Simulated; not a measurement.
# Angle-resolved view of monolayer MgCr2S4, part 2 of 2

How far below the vacuum do the levels of monolayer MgCr2S4 lie, and where along the normal do they sit?

DFT, LDA, plane-wave PAW, default files, scalar-relativistic.

So far. Step 2 (The crystal that the slab is cut from): This run is spin-polarised, with a net moment of 6.00 μB a cell.

**4. Layer-resolved bands, DOS and potential (continued)**

Sums over each group's atoms; a table of it gives point samples, which can step over narrow peaks. DOS of the group against E, zero at the Fermi level; 7 of 11 lines; values in states/eV:

```csv
E (eV),other layers: S 3p,layer 2: Cr 3d,other layers: Cr 3d,layer 3: S 3p,layer 1: S 3p,other layers: S 3s,layer 1: S 3s
-16,0,0,0,0,0,0,0
-15,0.00383,7.7e-4,7.7e-4,0.00126,0.00257,0.149,0.0135
-14,0.0280,0.0220,0.0220,0.0160,0.0120,0.802,0.0742
-13,0.0189,0.0376,0.0376,0.0132,0.00566,0.757,0.593
-12,5.7e-5,3.2e-4,3.2e-4,2.7e-5,3.0e-5,0.00299,0.00297
-11,0,0,0,0,0,0,0
-10,0,0,0,0,0,0,0
-9,0,0,0,0,0,0,0
-8,0,0,0,0,0,0,0
-7,0.340,0.0455,0.0455,0.314,0.0266,0.0102,0.00537
-6,0.674,0.0837,0.0837,0.589,0.0852,0.0251,0.0129
-5,2.05,0.426,0.426,1.35,0.699,0.0733,0.0378
-4,2.10,0.871,0.871,1.09,1.00,0.0268,0.00926
-3,1.96,0.742,0.742,0.578,1.38,0.0448,0.0318
-2,1.01,0.336,0.336,0.410,0.604,0.0176,0.0115
-1,0.585,2.03,2.03,0.312,0.273,0.0181,0.00770
0,0.00465,0.00971,0.00971,9.0e-4,0.00374,2.7e-4,1.4e-4
1,0.676,2.11,2.11,0.208,0.468,0.0827,0.0406
2,0.220,0.617,0.617,0.0274,0.193,0.0397,0.0223
```

This run's widths, added to any smearing of the DOS itself: Gaussian 0.2 eV, Lorentzian 0.1 eV plus 0.05 an eV of depth. Table of intensity by binding energy, zero at the Fermi level; values in % of the maximum within 13 eV:

```csv
binding energy (eV),21.2 eV,40.8 eV,1486.7 eV,2984.3 eV,5414.7 eV
-1.0,1.28,0.896,0.635,0.378,0.283
-0.5,1.97,1.49,0.900,0.503,0.359
0.0,4.84,4.04,1.95,0.969,0.621
0.5,41.3,39.2,15.2,6.76,3.86
1.0,68.4,79.9,24.2,10.0,5.46
1.5,60.7,60.9,22.4,9.93,5.73
2.0,49.4,22.3,19.2,9.41,5.54
2.5,78.0,32.9,30.8,15.3,9.21
3.0,87.6,37.4,34.4,17.0,10.2
3.5,99.5,39.9,38.2,18.5,10.7
4.0,90.1,39.7,34.6,16.6,9.56
4.5,74.6,31.5,29.8,14.9,8.98
5.0,72.7,22.8,31.6,17.3,11.4
5.5,50.8,14.0,23.2,13.2,9.22
6.0,35.2,9.05,17.0,10.1,7.24
6.5,42.2,10.9,21.4,13.0,9.54
7.0,18.2,4.81,9.56,5.97,4.49
7.5,5.37,1.69,3.45,2.39,1.95
8.0,2.63,1.02,2.32,1.80,1.59
8.5,1.67,0.816,2.13,1.80,1.67
9.0,1.20,0.756,2.27,2.04,1.95
9.5,0.909,0.786,2.68,2.51,2.44
10.0,0.721,0.910,3.45,3.31,3.26
10.5,0.588,1.18,4.84,4.73,4.69
11.0,0.491,1.78,7.62,7.54,7.50
11.5,-,3.30,14.4,14.4,14.3
12.0,-,8.72,37.9,37.8,37.8
12.5,-,21.8,95.2,95.1,95.1
13.0,-,17.0,82.3,82.5,82.6
13.5,-,13.9,76.5,77.0,77.2
14.0,-,9.73,56.5,57.1,57.4
14.5,-,5.89,35.0,35.3,35.6
15.0,-,3.18,18.7,18.9,19.0
15.5,-,1.60,9.01,9.07,9.12
16.0,-,0.943,5.05,5.07,5.09
16.5,-,0.643,3.32,3.32,3.33
```

Maxima picked by a test of local sharpness, so broad peaks and shoulders can be missing; peaks within 0.45 eV of a curve's cut are left out. Valence peaks, by row:

```csv
photon energy (eV),binding energy (eV),height (% of the maximum within 13 eV),main shell,its share (%)
21.2,6.4,43.49,S 3p,89.06
21.2,5,72.76,S 3p,85.96
21.2,4.1,90.59,S 3p,76.93
21.2,3.5,100,S 3p,80.43
21.2,2.9,88.08,S 3p,78.73
21.2,1.25,86.55,Cr 3d,65.22
40.8,12.6,22.62,S 3s,75.66
40.8,6.4,11.13,Cr 3d,64.99
40.8,4.15,41.69,Cr 3d,86.1
40.8,3.5,40.14,Cr 3d,82.73
40.8,2.85,38.24,Cr 3d,83.44
40.8,1.2,100,Cr 3d,97.29
1487,13.4,77.26,S 3s,97.15
1487,12.6,100,S 3s,97.47
1487,6.4,21.92,S 3p,65.99
1487,5.05,31.8,S 3p,72.72
1487,3.5,38.4,S 3p,76.44
1487,2.9,34.77,S 3p,72.41
1487,1.25,30.9,Cr 3d,55.08
2984,13.4,77.77,S 3s,97.63
2984,12.65,100,S 3s,98.16
2984,6.4,13.3,S 3p,50.63
2984,5.1,17.51,S 3p,61.19
2984,3.5,18.57,S 3p,73.33
2984,2.9,17.3,S 3p,67.44
2984,1.3,13.13,S 3p,39.72
5415,13.4,77.99,S 3s,97.64
5415,12.65,100,S 3s,98.26
5415,6.45,9.744,S 3s,41.79
5415,5.15,11.74,S 3p,45.36
5415,3.5,10.71,S 3p,63.8
5415,2.85,10.42,S 3p,55.93
5415,1.3,7.388,S 3p,35.43
```

The planar mean, electrostatic potential oscillates, so the rows of the table below give means over windows of 1.48 Å about each position, cut where the curve ends. Its maxima inside the range that stand out by 2 % of the span (Å: eV): 9.6: -5.45, 11.1: -3.67, 12.6: -3.67, 14.0: -5.45. Its minima: 8.3: -9.18, 10.4: -7.10, 11.8: -9.83, 13.3: -7.10, 15.4: -9.18.

From the Fermi level. Table of planar mean, electrostatic potential by z; means over each step:

z (Å), planar mean, electrostatic potential (eV) and a bar from the least value:
```
     0.74       5.74 ##############################
     2.22       5.74 ##############################
     3.70       5.73 ##############################
     5.18       5.71 ##############################
     6.66       3.01 ########################
     8.14      -7.80 
     9.62      -6.84 ##
    11.10      -6.25 ###
    12.58      -6.22 ####
    14.06      -6.86 ##
    15.54      -7.73 
    17.02       3.15 ########################
    18.50       5.71 ##############################
    19.98       5.73 ##############################
    21.46       5.74 ##############################
    22.94       5.74 ##############################
```

Shapes are the site's partial DOS without matrix elements, which overweights lines from ligand s bands. The intensity by emission energy less the core level's binding energy, zero at the Fermi level; read off at these points; values in % of the unpolarised maximum:

```csv
emission energy less the core level's binding energy (eV),S K-beta,"S K-beta, E along x","S K-beta, E along y","S K-beta, E along z","S L2,3",Cr L-alpha,"Mg L2,3"
-16.50,0.506,0.492,0.492,0.534,2.92,0.222,2.41
-16.00,0.588,0.565,0.565,0.635,4.45,0.282,4.40
-15.50,0.721,0.678,0.678,0.807,7.98,0.382,10.6
-15.00,0.947,0.869,0.869,1.10,16.9,0.581,27.3
-14.50,1.27,1.16,1.16,1.49,32.6,1.000,36.2
-14.00,1.59,1.48,1.48,1.82,54.4,1.84,32.0
-13.50,1.77,1.62,1.62,2.06,75.4,3.00,22.1
-13.00,1.91,1.64,1.64,2.45,80.0,4.23,16.3
-12.50,1.99,1.69,1.69,2.59,95.2,5.55,8.46
-12.00,1.69,1.53,1.53,2.01,35.7,2.78,3.48
-11.50,1.57,1.51,1.51,1.69,13.1,1.26,2.02
-11.00,1.66,1.65,1.65,1.69,6.76,0.798,1.46
-10.50,1.89,1.90,1.90,1.87,4.19,0.639,1.20
-10.00,2.25,2.29,2.29,2.19,2.87,0.597,1.11
-9.50,2.79,2.85,2.85,2.67,2.11,0.620,1.15
-9.00,3.61,3.70,3.70,3.42,1.64,0.700,1.35
-8.50,4.95,5.12,5.12,4.63,1.33,0.856,1.84
-8.00,7.48,7.80,7.80,6.83,1.15,1.16,3.11
-7.50,13.3,14.1,14.1,11.7,1.14,1.90,8.06
-7.00,27.8,29.4,29.4,24.6,1.87,4.36,39.8
-6.50,46.5,46.7,46.7,46.3,3.99,8.36,98.8
-6.00,51.3,51.6,51.6,50.5,2.92,8.44,34.7
-5.50,65.3,65.3,65.3,65.1,3.62,13.0,13.3
-5.00,81.2,81.6,81.6,80.6,4.61,21.2,12.7
-4.50,85.8,92.4,92.4,72.5,2.57,32.0,13.0
-4.00,94.8,106,106,73.1,2.19,39.8,10.1
-3.62,99.7,111,111,77.1,2.19,38.8,8.56
-3.50,99.8,110,110,78.8,2.37,39.0,8.31
-3.00,92.1,94.2,94.2,87.9,3.21,37.5,7.65
-2.50,79.9,70.0,70.0,99.7,3.11,33.6,9.22
-2.00,57.0,46.0,46.0,78.9,1.66,27.6,3.78
-1.50,41.9,34.9,34.9,55.8,1.95,67.8,7.84
-1.00,34.6,29.2,29.2,45.5,1.57,86.8,5.61
-0.50,24.9,17.8,17.8,39.0,1.37,44.2,1.72
0.00,10.9,8.20,8.20,16.4,0.247,9.01,0.305
0.50,5.64,4.72,4.72,7.48,0.187,3.40,0.233
1.00,3.77,3.31,3.31,4.67,0.163,1.96,0.195
```

Sums over each group's atoms; left-over states aren't shared out by site. Site centres, by row:

```csv
group,element,shell,occupied states,centre of occupied part (eV),centre up to the window's top (eV)
layer 1,S,3s,1.76,-12.06,-11.4
layer 1,S,3p,4.443,-3.394,-2.38
layer 2,Cr,4s,0.5174,-9.897,-8.786
layer 2,Cr,3d,4.919,-2.998,-0.8436
layer 3,S,3s,1.764,-13.1,-12.33
layer 3,S,3p,5.028,-4.451,-3.975
middle,Mg,3s,0.5643,-8.971,-6.312
other layers,S,3s,3.523,-12.58,-11.86
other layers,S,3p,9.471,-3.955,-3.169
other layers,Cr,4s,0.5174,-9.897,-8.786
other layers,Cr,3d,4.919,-2.998,-0.8436
```

Window up to 3.0 eV. Shell moments, by row:

```csv
element,shell,occupied states an atom,centre of occupied part (eV),rms width of occupied part (eV),centre up to the window's top (eV),rms width up to the window's top (eV)
S,3s,1.762,-12.58,2.418,-11.86,3.905
S,3p,4.735,-3.955,1.789,-3.169,2.561
Cr,4s,0.5174,-9.897,4.708,-8.786,5.593
Cr,4p*,0.1984,-4.055,2.745,-0.8667,3.369
Cr,3d,4.919,-2.998,2.636,-0.8436,2.955
Mg,3s,0.5643,-8.971,4.338,-6.312,5.931
Mg,3p*,0.1547,-3.393,1.665,-0.2951,2.679
```

Recipe: projected DOS times atomic cross section and asymmetry factor (linear light, 10° from the polarisation), occupied states only, Fermi edge at 300 K, a Lorentzian width of 0.1 eV growing by 0.05 eV per eV of binding energy, and a resolution of 0.2 eV. Each atom is damped by exp[−depth/(λ cos θ)], θ = 0° from the normal, λ from the universal curve. Curves are cut 10 eV under the photon energy, above any shell that the free atom's threshold puts out of reach, or at the lower edge of the window: 11.2 eV at 21.2 eV, 16.9 eV at 40.8 eV, 16.9 eV at 1486.7 eV, 16.9 eV at 2984.3 eV and 16.9 eV at 5414.7 eV. A star in tables and legends marks shells that hold the states left over by the projection (1.2 % of the filled ones), a stand-in for orbitals that the files don't project on. Matrix elements of the solid and inelastic losses aren't modelled, nor non-dipole terms, which matter above 3 keV.

Share of each shell in the spectrum's area (%), by photon energy:

```csv
shell,21.2 eV,40.8 eV,1486.7 eV,2984.3 eV,5414.7 eV
S 3s,0.0,14.3,59.0,75.7,84.6
S 3p,73.7,9.3,29.4,17.3,9.7
Cr 4s,0.1,0.4,1.8,2.7,3.5
Cr 3d,26.0,75.5,8.8,3.3,1.2
```

Regions along c: top from 14.2 to 20.2 Å, middle from 10.8 to 12.8 Å.

States with weight above 0.08 nearest the zero at K of the zone, within the window kept, -7.1 to 3.2 eV (levels that the program groups as degenerate share a row):

```csv
E (eV),"weight, total","weight, top","weight, middle",spin
-1.48,1.00,0.43,0.00,up
-1.47,1.00,0.43,0.00,up
-1.15,2.00,0.89,0.09,up
-0.67,2.00,0.87,0.07,up
0.45,2.00,0.80,0.18,up
0.86,1.00,0.42,0.01,down
0.89,1.00,0.43,0.00,down
0.99,2.00,0.84,0.16,down
1.30,2.00,0.80,0.09,up
1.54,2.00,0.82,0.12,down
```

States with weight above 0.08 nearest the zero at Γ of the zone, within the window kept, -7.1 to 3.2 eV (levels that the program groups as degenerate share a row):

```csv
E (eV),"weight, total","weight, top","weight, middle",spin
-1.56,2.00,0.62,0.16,up
-1.54,1.00,0.28,0.17,down
-1.39,2.00,0.45,0.19,down
-1.37,2.00,0.53,0.15,up
-0.64,1.00,0.39,0.02,up
-0.62,1.00,0.40,0.02,up
0.52,2.00,0.85,0.01,down
0.53,2.00,0.85,0.01,down
1.14,1.00,0.30,0.08,down
1.14,1.00,0.33,0.05,down
```

The largest force component on a free atom is 0.136 eV/Å. The relaxation held a dispersion term that this run leaves out, so the two needn't agree; the term doesn't enter the levels. At the Fermi level the DOS is 0.00 states/eV a cell, a small value.

**5. Other settings**

This step: DFT, LDA, plane-wave PAW, default files, scalar-relativistic; changed: scf.mixing.preconditioner = "none", accuracy = "low", scf.occupations.method = "tetrahedron_uncorrected".

Other settings are tried.

The input, input.yaml:

```yaml
crystal:
  lattice:
    - [3.5081081601, 0.0, 0.0]
    - [-1.7540540801, 3.0381107859, 0.0]
    - [0.0, 0.0, 23.6581088513]
  atoms:
    - { symbol: S, position: [0.6666666667, 0.3333333333, 0.6715035001] }
    - { symbol: Cr, position: [0.0, 0.0, 0.6243124252], spin: 3.0 }
    - { symbol: S, position: [0.3333333333, 0.6666666667, 0.563692184] }
    - { symbol: Mg, position: [0.0, 0.0, 0.5] }
    - { symbol: S, position: [0.6666666667, 0.3333333333, 0.436307816] }
    - { symbol: Cr, position: [0.0, 0.0, 0.3756875748], spin: 3.0 }
    - { symbol: S, position: [0.3333333333, 0.6666666667, 0.3284964999] }
magnetization:
  spin_polarized: true
kpoints:
  mp_grid: { grid: [12, 12, 1] }
scf:
  occupations: { method: tetrahedron_uncorrected }
  n_extra_bands: 8
  mixing: { preconditioner: none }
hamiltonian:
  xc: lda
  pseudopotentials: { kind: paw }
output:
  forces: true
  write_potential: true
  volumetric_format: []
  dos:
    projected: true
    de: 0.05
    e_range: [-30, 12]
    method: { smearing: { sigma: 0.12, scheme: gaussian } }
accuracy: low
```

Run with:

```bash
dft run input.yaml --threads 4 --pin off --max-ram 8192MiB --backend cpu --events-out ev --progress --plain --runs-dir out
```

Run time: 10 s. Hardware: 4 threads of Arm Neoverse V2, shared host; peak memory 0.73 GiB.

Residual by cycle:

cycle, log10 residual and a bar from the least value:
```
        1        1.4 #############################
        2        1.7 ##############################
        4        0.0 #########################
        5       -1.3 ######################
        7       -2.7 ##################
        8       -2.4 ###################
       10       -4.5 #############
       11       -4.2 #############
       13       -6.7 ######
       14       -7.7 ####
       16       -9.0 
       17       -7.9 ###
```

The run finished with changed settings (scf.mixing.preconditioner = "none", accuracy = "low", scf.occupations.width = null and scf.occupations.method = "tetrahedron_uncorrected"); it serves as a test.

Side by side:

```csv
quantity,this run,sound run,difference
free energy (eV),-12031.18,-12031.18,1.1e-8
energy at zero smearing (eV),-12031.18,-12031.18,8.8e-9
Fermi energy (eV),0.99675,1.3311,-0.334
magnetization (μB),6.0000,6.0000,9.9e-9
absolute magnetization (μB),6.4195,6.4195,7.7e-7
```

**6. What came out**

- work function: 5.74 eV

The Fermi level of monolayer MgCr2S4 lies 5.74 eV below the vacuum. The scalar-relativistic gap is 0.16 eV wider than in the crystal as given, the usual direction, since the bands that disperse along the stacking narrow in few sheets; relaxation of the sheet may add to it. At 21.2 eV the valence spectrum has its highest listed peaks within 10.8 eV at 1.2 eV (Cr 3d), 2.9 eV (S 3p), 3.5 eV (S 3p), 4.1 eV (S 3p) and 5.0 eV (S 3p). At 1486.7 eV the valence spectrum has its highest listed peaks within 13 eV at 1.2 eV (Cr 3d), 2.9 eV (S 3p), 3.5 eV (S 3p), 5.0 eV (S 3p) and 12.6 eV (S 3s). The shell named is the one with most of the intensity, cross sections included, not always the one with most states there. In the main run, from 1486.7 eV towards hard X-rays the S 3s share grows by 26 points, as its cross section falls more slowly with photon energy than those of the shells it gains on. The state is magnetic, reached from one typed start. The structure comes from a computed Materials Project entry, not from a measurement. The in-plane lattice is the parent's, not this functional's own, and band edges are sensitive to such strain. Where the gap is narrow, the read-outs count from the Fermi level, which lies inside the gap. The metal moments are parallel here, while many such compounds order antiferromagnetically, which changes gaps and band edges.

[Logs are printed without paths, hosts, clocks, repeated set-up lines and the standing remarks that a program may print on its own settings, such as how far it seeks lower states.]

[Hosts, paths, dates, database ids (printed as entryN), source tags and the programs' standing remarks are cut or masked in the printed files.]

[Maps of the electrostatic potential energy from the program leave out the sawtooth potential of an applied field or a dipole correction, so their vacuum need not be flat; work functions include it.]
